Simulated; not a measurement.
**BP (F-43m):B_P, thermodynamic levels from a 54-atom cell**

Wanted: the transition levels of a antisite in BP (F-43m), from a cell of 54 host atoms with 1 P taken out and 1 B put in.

Main program and level: unnamed code; place-levels on r2SCAN runs: charge-transition levels and formation energies with image-charge correction and potential alignment at the atomic sites.

## 1. Starting point

The cell holds 54 atoms: 28 B and 26 P. Cell: a = 9.623 Å, b = 9.623 Å, c = 9.623 Å, α = 60.0°, β = 60.0°, γ = 60.0°. It derives from BP (space group F-43m). Nearest the centre at fractional (0.250, 0.583, 0.583): B10 at 0.00 Å, B35 at 1.96 Å, B29 at 1.96 Å, B17 at 1.96 Å, B33 at 1.96 Å, P16 at 3.21 Å, P6 at 3.21 Å, P22 at 3.21 Å.

Structure file:

```xyz
54
Lattice="0.0000 6.8048 6.8048 6.8048 0.0000 6.8048 6.8048 6.8048 0.0000" Properties=species:S:1:pos:R:3 pbc="T T T"
B     0.0000    0.0000    0.0000
P     3.4024    3.4024    3.4024
B     2.2683    2.2683    0.0000
P     5.6707    5.6707    3.4024
B     4.5365    4.5365    0.0000
P     7.9389    7.9389    3.4024
B     2.2683    0.0000    2.2683
P     5.6707    3.4024    5.6707
B     4.5365    2.2683    2.2683
B     7.9389    5.6707    5.6707
B     6.8048    4.5365    2.2683
P    10.2072    7.9389    5.6707
B     4.5365    0.0000    4.5365
P     7.9389    3.4024    7.9389
B     6.8048    2.2683    4.5365
P    10.2072    5.6707    7.9389
B     9.0731    4.5365    4.5365
P    12.4755    7.9389    7.9389
B     0.0000    2.2683    2.2683
P     3.4024    5.6707    5.6707
B     2.2683    4.5365    2.2683
P     5.6707    7.9389    5.6707
B     4.5365    6.8048    2.2683
P     7.9389   10.2072    5.6707
B     2.2683    2.2683    4.5365
P     5.6707    5.6707    7.9389
B     4.5365    4.5365    4.5365
P     7.9389    7.9389    7.9389
B     6.8048    6.8048    4.5365
P    10.2072   10.2072    7.9389
B     4.5365    2.2683    6.8048
P     7.9389    5.6707   10.2072
B     6.8048    4.5365    6.8048
P    10.2072    7.9389   10.2072
B     9.0731    6.8048    6.8048
P    12.4755   10.2072   10.2072
B     0.0000    4.5365    4.5365
P     3.4024    7.9389    7.9389
B     2.2683    6.8048    4.5365
P     5.6707   10.2072    7.9389
B     4.5365    9.0731    4.5365
P     7.9389   12.4755    7.9389
B     2.2683    4.5365    6.8048
P     5.6707    7.9389   10.2072
B     4.5365    6.8048    6.8048
P     7.9389   10.2072   10.2072
B     6.8048    9.0731    6.8048
P    10.2072   12.4755   10.2072
B     4.5365    4.5365    9.0731
P     7.9389    7.9389   12.4755
B     6.8048    6.8048    9.0731
P    10.2072   10.2072   12.4755
B     9.0731    9.0731    9.0731
P    12.4755   12.4755   12.4755
```

Known beforehand: the electronic dielectric constant, 9.31, and the static one, 9.42, computed on the host (DFPT, PBEsol, on the r2SCAN cell), and a cell off the functional's own equilibrium shifts the ionic part.

The cell's shortest repeat is 9.6 Å.

## 2. What was run first

Levels follow from differences of total energies between charge states, each relaxed by itself.

Each atom starts 0.05 Å or so off its site in a random direction: a symmetric start keeps its symmetry, and would miss off-centre moves and Jahn–Teller distortions. Forces are taken on a 2×2×2 shifted mesh. The cell holds 2 electrons more than the neutral one, with a uniform background that keeps it neutral on the whole.

The sampling was tested on the host first: at the k-points planned (1x1x1 shifted 0.25 0.25 0.25) its energy lies 0.152 eV an atom from the dense-mesh value, so the final energies take a denser sampling.

One state's input; the others differ in charge, spin, start and seed, and in occupations where the table says so.

qm2.relax/input.yaml

```yaml
crystal:
  lattice:
    - [0.0, 2.26826757, 2.26826757]
    - [2.26826757, 0.0, 2.26826757]
    - [2.26826757, 2.26826757, 0.0]
  atoms:
    - { symbol: B, position: [0.0, 0.0, 0.0] }
    - { symbol: P, position: [0.75, 0.75, 0.75] }
  supercell: [3, 3, 3]
  defects: [{ substitution: { at: 9, symbol: B } }]
total_charge: -2
basis:
  ecutwfc: 500
  xc_grid: 2
hamiltonian:
  xc: r2scan
kpoints:
  mp_grid: { grid: [2, 2, 2], shift: [0.5, 0.5, 0.5] }
scf:
  occupations: { method: fixed }
  max_iter: 60
output:
  forces: true
  charged_corrections: { epsilon: 9.31, static_epsilon: 9.42 }
relax:
  f_tol: 0.02
  max_steps: 80
  random_displacement: { amplitude: 0.05, seed: 2599 }
checkpoint:
  write: "../qm2.relax.run"
  compress: false
  write_wavefunctions: true
  write_every: 100000
```

Started as:

```console
> dft run input.yaml --threads 4 --pin off --max-ram 7536MiB --backend cpu --events-out ev --progress --plain --runs-dir out
```

The run of this state that the levels use, under r2SCAN:

qm2.point/input.yaml

```yaml
crystal:
  checkpoint: "../qm2.relax.run"
  host: checkpoint
total_charge: -2
basis:
  ecutwfc: 500
  xc_grid: 2
hamiltonian:
  xc: r2scan
kpoints:
  mp_grid: { grid: [2, 2, 2], shift: [0.5, 0.5, 0.5] }
scf:
  occupations: { method: fixed }
  max_iter: 60
output:
  forces: true
  eigenvalues: true
  charged_corrections:
    epsilon: 9.31
    static_epsilon: 9.42
    defect_position: [0.25, 0.583333, 0.583333]
  eigenstates: { localisation: true }
  populations: true
checkpoint:
  read: "../qm2.relax.run"
  write: "../qm2.point.run"
  compress: false
  write_wavefunctions: false
  write_every: 100000
```

Relaxations under r2SCAN at a 2×2×2 shifted mesh; times on 4 threads of Arm Neoverse V1, shared host:

```tsv
charge	moment (μB)	occupations	outcome	steps	largest displacement against the far atoms (Å)	time
−2	0	fixed	converged	6	0.15	2.7 min
−1	1	fixed	converged	11	0.14	13 min
0	0	fixed	converged	10	0.16	3.9 min
+1	1	fixed	timeout	17	-	16 min
+2	0	fixed	converged	7	0.12	3 min
0	2	fixed	converged	5	0.12	6.5 min
+2	2	fixed	converged	12	0.32	13 min
```

Single points under r2SCAN at a 2×2×2 shifted mesh; times on 4 threads of Arm Neoverse V1, shared host:

```tsv
charge	moment (μB)	occupations	outcome	time
−2	0	fixed	converged	28 s
−1	1	fixed	converged	62 s
0	0	fixed	converged	30 s
+2	0	fixed	converged	27 s
0	2	fixed	converged	70 s
+2	2	fixed	converged	72 s
```

Distances (Å) from B10 to the nearest atoms after relaxation with r2SCAN:

```tsv
charge	moment (μB)	1.	2.	3.	4.	5.	6.
−2	0	B 1.82	B 1.82	B 1.82	B 1.82	P 3.17	P 3.17
−1	1	B 1.77	B 1.83	B 1.83	B 1.91	P 3.12	P 3.14
0	0	B 1.74	B 1.82	B 1.82	B 2.10	P 3.04	P 3.06
0	2	B 1.84	B 1.84	B 1.84	B 1.88	P 3.16	P 3.16
+2	0	B 1.83	B 1.83	B 1.83	B 1.95	P 3.13	P 3.13
+2	2	B 1.77	B 1.77	B 1.77	B 2.44	P 2.93	P 2.93
```

## 3. place-levels, r2SCAN

A charged cell interacts with its images and the background, and its potential has another zero than the host's. place-levels removes the first by a point-charge model, screened by the static dielectric constant since the ions have relaxed around the charge, and the second by comparing potentials at atoms far from the defect.

The host is a run of the defect-free crystal in the same cutoffs, grids and k-points, so that basis and sampling errors cancel in part in the differences. The host is run in a cell of 2 atoms on a matching mesh. Its band edges are searched through the zone by a band path, so the gap is smaller than, or equal to, that on the mesh. Chemical potentials are energies per atom of P (black phosphorus) and B (alpha-rhombohedral (B12)), run with the same functional and cutoff.

levels.point.yaml

```yaml
host:
  run: host.point.run
states: [qm2.point.run, qm1_M1.point.run, q0.point.run, qp2.point.run, q0_M2.point.run, qp2_M2.point.run]
geometry_from:
  qm2.point.run: qm2.relax.run
  qm1_M1.point.run: qm1_M1.relax.run
  q0.point.run: q0.relax.run
  qp2.point.run: qp2.relax.run
  q0_M2.point.run: q0_M2.relax.run
  qp2_M2.point.run: qp2_M2.relax.run
  host.point.run: host.relax.run
chemical_potentials:
  P:
    energy: -759.163824
    dataset: <sha256 of the dataset>
  B:
    energy: -156.553983
    dataset: "<sha256 of the dataset>"
epsilon: 9.31
static_epsilon: 9.42
vertical:
  - { from: qm1_M1.point.run, to: qm1_M1.point_neutral.run }
  - { from: qp2_M2.point.run, to: qp2_M2.point_neutral.run }
```

Started as:

```console
> dft place-levels levels.point.yaml -- --threads 4 --pin off --max-ram 7536MiB
```

Numbers of over 12 decimals in the logs are rounded to 6 here.

The log of the run:

```text
[... repeated set-up lines and file paths are left out, and long positions are rounded to six places ...]
(+2/0) 0.096 eV beneath the valence edge (-0.583 eV without the band-filling correction), in the valence band
(0/-1) 0.210 eV above the valence edge, 1.198 eV under the conduction edge
(-1/-2) 0.699 eV above the valence edge, 0.710 eV under the conduction edge
formation energy of charge +2: +3.769 eV with the Fermi level at the valence edge
formation energy of charge 0: +3.576 eV with the Fermi level at the valence edge
formation energy of charge -1: +3.787 eV with the Fermi level at the valence edge
formation energy of charge -2: +4.486 eV with the Fermi level at the valence edge
vertical -1 to 0: no energy, since no alignment is typed
  the change from vertical[0].from (qm1_M1.point.run) to vertical[0].to (qm1_M1.point_neutral.run): by its potential at epsilon 9.31 it stands at 0.279 0.611 0.610, with an rms radius of about 3.8 Å (2.3 2.1 2.1 Å across the planes of the cell's vectors); [...]
vertical +2 to 0: no energy, since no alignment is typed
  the change from vertical[1].from (qp2_M2.point.run) to vertical[1].to (qp2_M2.point_neutral.run): by its potential at epsilon 9.31 it stands at 0.975 0.308 0.658, with an rms radius of about 4.9 Å (3.2 3.2 1.9 Å across the planes of the cell's vectors); [...]
  edges by r2scan, gap 1.408 eV; the host is sampled to repeats of 19.25 Å
  the defect's cells are sampled to repeats of 19.25 Å, like sampling
  charge +2: -24161.7090 eV with its correction of -0.065 eV, at epsilon 9.42, aligned at sites: -0.5474 eV, mean over 19 atomic sites at or beyond 4.81 Å from the defect at [0.2500, 0.5833, 0.5833], with +0.000000 for the charge's moments and without [...]
  charge 0: +0.000 eV for its dipole among its images, +0.000 omitted
  charge -1: -24134.9148 eV with its correction of +0.485 eV, at epsilon 9.42, aligned at sites: -0.2276 eV, mean over 19 atomic sites at or beyond 4.81 Å from the defect at [0.2500, 0.5833, 0.5833], with +0.000000 for the charge's moments and without [...]
  charge -2: -24124.9667 eV with its correction of +1.336 eV, at epsilon 9.42, aligned at sites: -0.1530 eV, mean over 19 atomic sites at or beyond 4.81 Å from the defect at [0.2500, 0.5833, 0.5833], with +0.000000 for the charge's moments and without [...]
  charge +2: states[5] (qp2_M2.point.run) stands 0.345 eV higher, with a moment of 2.00 μB against 0.00
  charge 0: states[4] (q0_M2.point.run) stands 0.159 eV higher, with a moment of 2.00 μB against 0.00
  of states[3] (qp2.point.run): how wide its charge is, is not read beside other atoms or cores, and a band state would take no correction. [...]
  of states[2] (q0.point.run): band_overlap_at_count; of the run under geometry_from: band_overlap_at_count
  of states[1] (qm1_M1.point.run): it parts from the run at its places by a charge that spreads by about 2.3 Å along one vector (1.4 Å or more is wide), by its potential at epsilon 9.31, taken for that of held ions (one typed too small widens it), where the [...]
  of states[0] (qm2.point.run): how wide its charge is, is not read beside other atoms or cores, and a band state would take no correction. [...]
  of states[5] (qp2_M2.point.run): it parts from the run at its places by a charge that spreads by about 3.2 Å along one vector (1.4 Å or more is wide), by its potential at epsilon 9.31, taken for that of held ions (one typed too small widens it), where the [...]
  of states[4] (q0_M2.point.run): its alignment with the host at atomic sites is doubtful: the mean over the far sites moves by -0.0517 eV from their farther parts to their nearer, more than 0.05 eV. [...]
  of vertical[0].from (qm1_M1.point.run): band_overlap_at_count; stability_check_not_made; of the run under geometry_from: band_overlap_at_count; [...]
  of vertical[0].to (qm1_M1.point_neutral.run): band_overlap_at_count
  of vertical[1].from (qp2_M2.point.run): its moments are held at its close (magnetization.spin_locking), by a field of 0.147 eV a Bohr magneton, and its energy and levels are of the state that this holds: a run that lets them go can end lower; [...]
  of vertical[1].to (qp2_M2.point_neutral.run): band_overlap_at_count
```

Run time: 0.53 s. Hardware: 4 threads of Arm Neoverse V1, shared host.

Under r2SCAN the gap is 1.41 eV, (+2/0) -0.10 (outside the gap) (with band filling), (0/−1) 0.21, (−1/−2) 0.70 eV.

Levels between the charges placed, in eV above the valence top:

```tsv
	gap (eV)	(+2/0)	(0/−1)	(−1/−2)
r2SCAN	1.41	-0.10	0.21	0.70
```

Corrections by state:

```tsv
charge	moment (μB)	image terms and alignment (eV)	band filling (eV)	ε used	over the lowest of its charge, as the program ranks them, band filling apart (eV)
+2	0.0	-0.065	-0.973	9.42	0.000
0	0.0	0.000	-	-	0.000
−1	1.0	0.485	-	9.42	0.000
−2	0.0	1.336	-	9.42	0.000
+2	2.0	0.010	-	9.42	0.345
0	2.0	0.000	-	-	0.159
```

The charged structures listed were also run neutral, and place-levels reads from each pair, by the potential or the spins, how wide the charge is by which they differ; that can be the carrier of either run.

```tsv
charge	rms radius (Å)	spread where it is widest against the cell (Å)	wide from (Å)	reading
−1	3.8	2.27	1.36	wide
```

The neutral runs of these pairs need not share the spin of the lowest neutral state, and very wide values only mean spread over the cell.

From the program's caveats on the states, each cut to its opening words:

- charge +2, −2: how wide its charge is, is not read beside other atoms or cores, and a band state would take no correction
- charge +2: a band-filling correction moves a carrier to the host's band edge, which changes its energy by -0.973 eV
- charge +2: its alignment with the host at atomic sites is doubtful: the mean over the far sites moves by -0.1104 eV from their farther parts to their nearer, more than [...]
- charge 0, −1 (1 μB), +2 (2 μB): filled levels lie above empty ones at the fixed electron count
- charge −1 (1 μB): it parts from the run at its places by a charge that spreads by about 2.3 Å along one vector (1.4 Å or more is wide), by its potential at epsilon 9.31, taken [...]
- charge −1 (1 μB), +2 (2 μB), 0 (2 μB): flagged: stability check not made
- charge −2: its alignment with the host at atomic sites is doubtful: the mean over the far sites moves by +0.1240 eV from their farther parts to their nearer, more than [...]
- charge +2 (2 μB): it parts from the run at its places by a charge that spreads by about 3.2 Å along one vector (1.4 Å or more is wide), by its potential at epsilon 9.31, taken [...]
- charge +2 (2 μB): its moments are held at its close (magnetization.spin_locking), by a field of 0.147 eV a Bohr magneton, and its energy and levels are of the state that this [...]
- charge 0 (2 μB): its alignment with the host at atomic sites is doubtful: the mean over the far sites moves by -0.0517 eV from their farther parts to their nearer, more than [...]

The host's formation energy from the elements is -0.485 eV per atom; it sets how far the chemical potentials can move.

Limit set by the element alone; other compounds of these elements are not counted. Chemical potentials from the elements' reference states: B 0.00 eV, P -0.97 eV. Formation energies (B-rich), with the Fermi level at the valence top and at the conduction bottom (gap 1.41 eV):

```tsv
charge	at valence top (eV)	at conduction bottom (eV)	correction included (eV)
+2	2.80	5.62	-1.04
0	2.61	2.61	0.00
−1	2.82	1.41	0.49
−2	3.52	0.70	1.34
```

```json
{"Fermi level (eV)": "0.00", "lowest formation energy (eV)": "2.61"}
{"Fermi level (eV)": "0.13", "lowest formation energy (eV)": "2.61"}
{"Fermi level (eV)": "0.26", "lowest formation energy (eV)": "2.56"}
{"Fermi level (eV)": "0.38", "lowest formation energy (eV)": "2.43"}
{"Fermi level (eV)": "0.51", "lowest formation energy (eV)": "2.31"}
{"Fermi level (eV)": "0.64", "lowest formation energy (eV)": "2.18"}
{"Fermi level (eV)": "0.77", "lowest formation energy (eV)": "1.98"}
{"Fermi level (eV)": "0.90", "lowest formation energy (eV)": "1.72"}
{"Fermi level (eV)": "1.02", "lowest formation energy (eV)": "1.47"}
{"Fermi level (eV)": "1.15", "lowest formation energy (eV)": "1.21"}
{"Fermi level (eV)": "1.28", "lowest formation energy (eV)": "0.96"}
{"Fermi level (eV)": "1.41", "lowest formation energy (eV)": "0.70"}
```

Limit set by the element alone; other compounds of these elements are not counted. Chemical potentials from the elements' reference states: P 0.00 eV, B -0.97 eV. Formation energies (P-rich), with the Fermi level at the valence top and at the conduction bottom (gap 1.41 eV):

```tsv
charge	at valence top (eV)	at conduction bottom (eV)	correction included (eV)
+2	4.74	7.56	-1.04
0	4.55	4.55	0.00
−1	4.76	3.35	0.49
−2	5.46	2.64	1.34
```

```tsv
Fermi level (eV)	lowest formation energy (eV)
0.00	4.55
0.13	4.55
0.26	4.50
0.38	4.37
0.51	4.24
0.64	4.12
0.77	3.92
0.90	3.66
1.02	3.41
1.15	3.15
1.28	2.89
1.41	2.64
```

(Continued in part 2 of 2.)

[Logs are printed without paths, hosts, clocks, repeated set-up lines and the standing remarks that a program may print on its own settings, such as how far it seeks lower states.]

[Hosts, paths, dates, database ids (printed as entryN), source tags and the programs' standing remarks are cut or masked in the printed files.]

[Where a table of states has a column of steps, it counts the stored structures, which are thinned; the runs took as many ionic steps or more.]

[A defect's name tells the site on which it was built; relaxed atoms can leave that site.]

[For some hosts the program warned that the k-mesh of the response run may be too coarse for force constants and the static dielectric constant; such warnings are not shown here.]
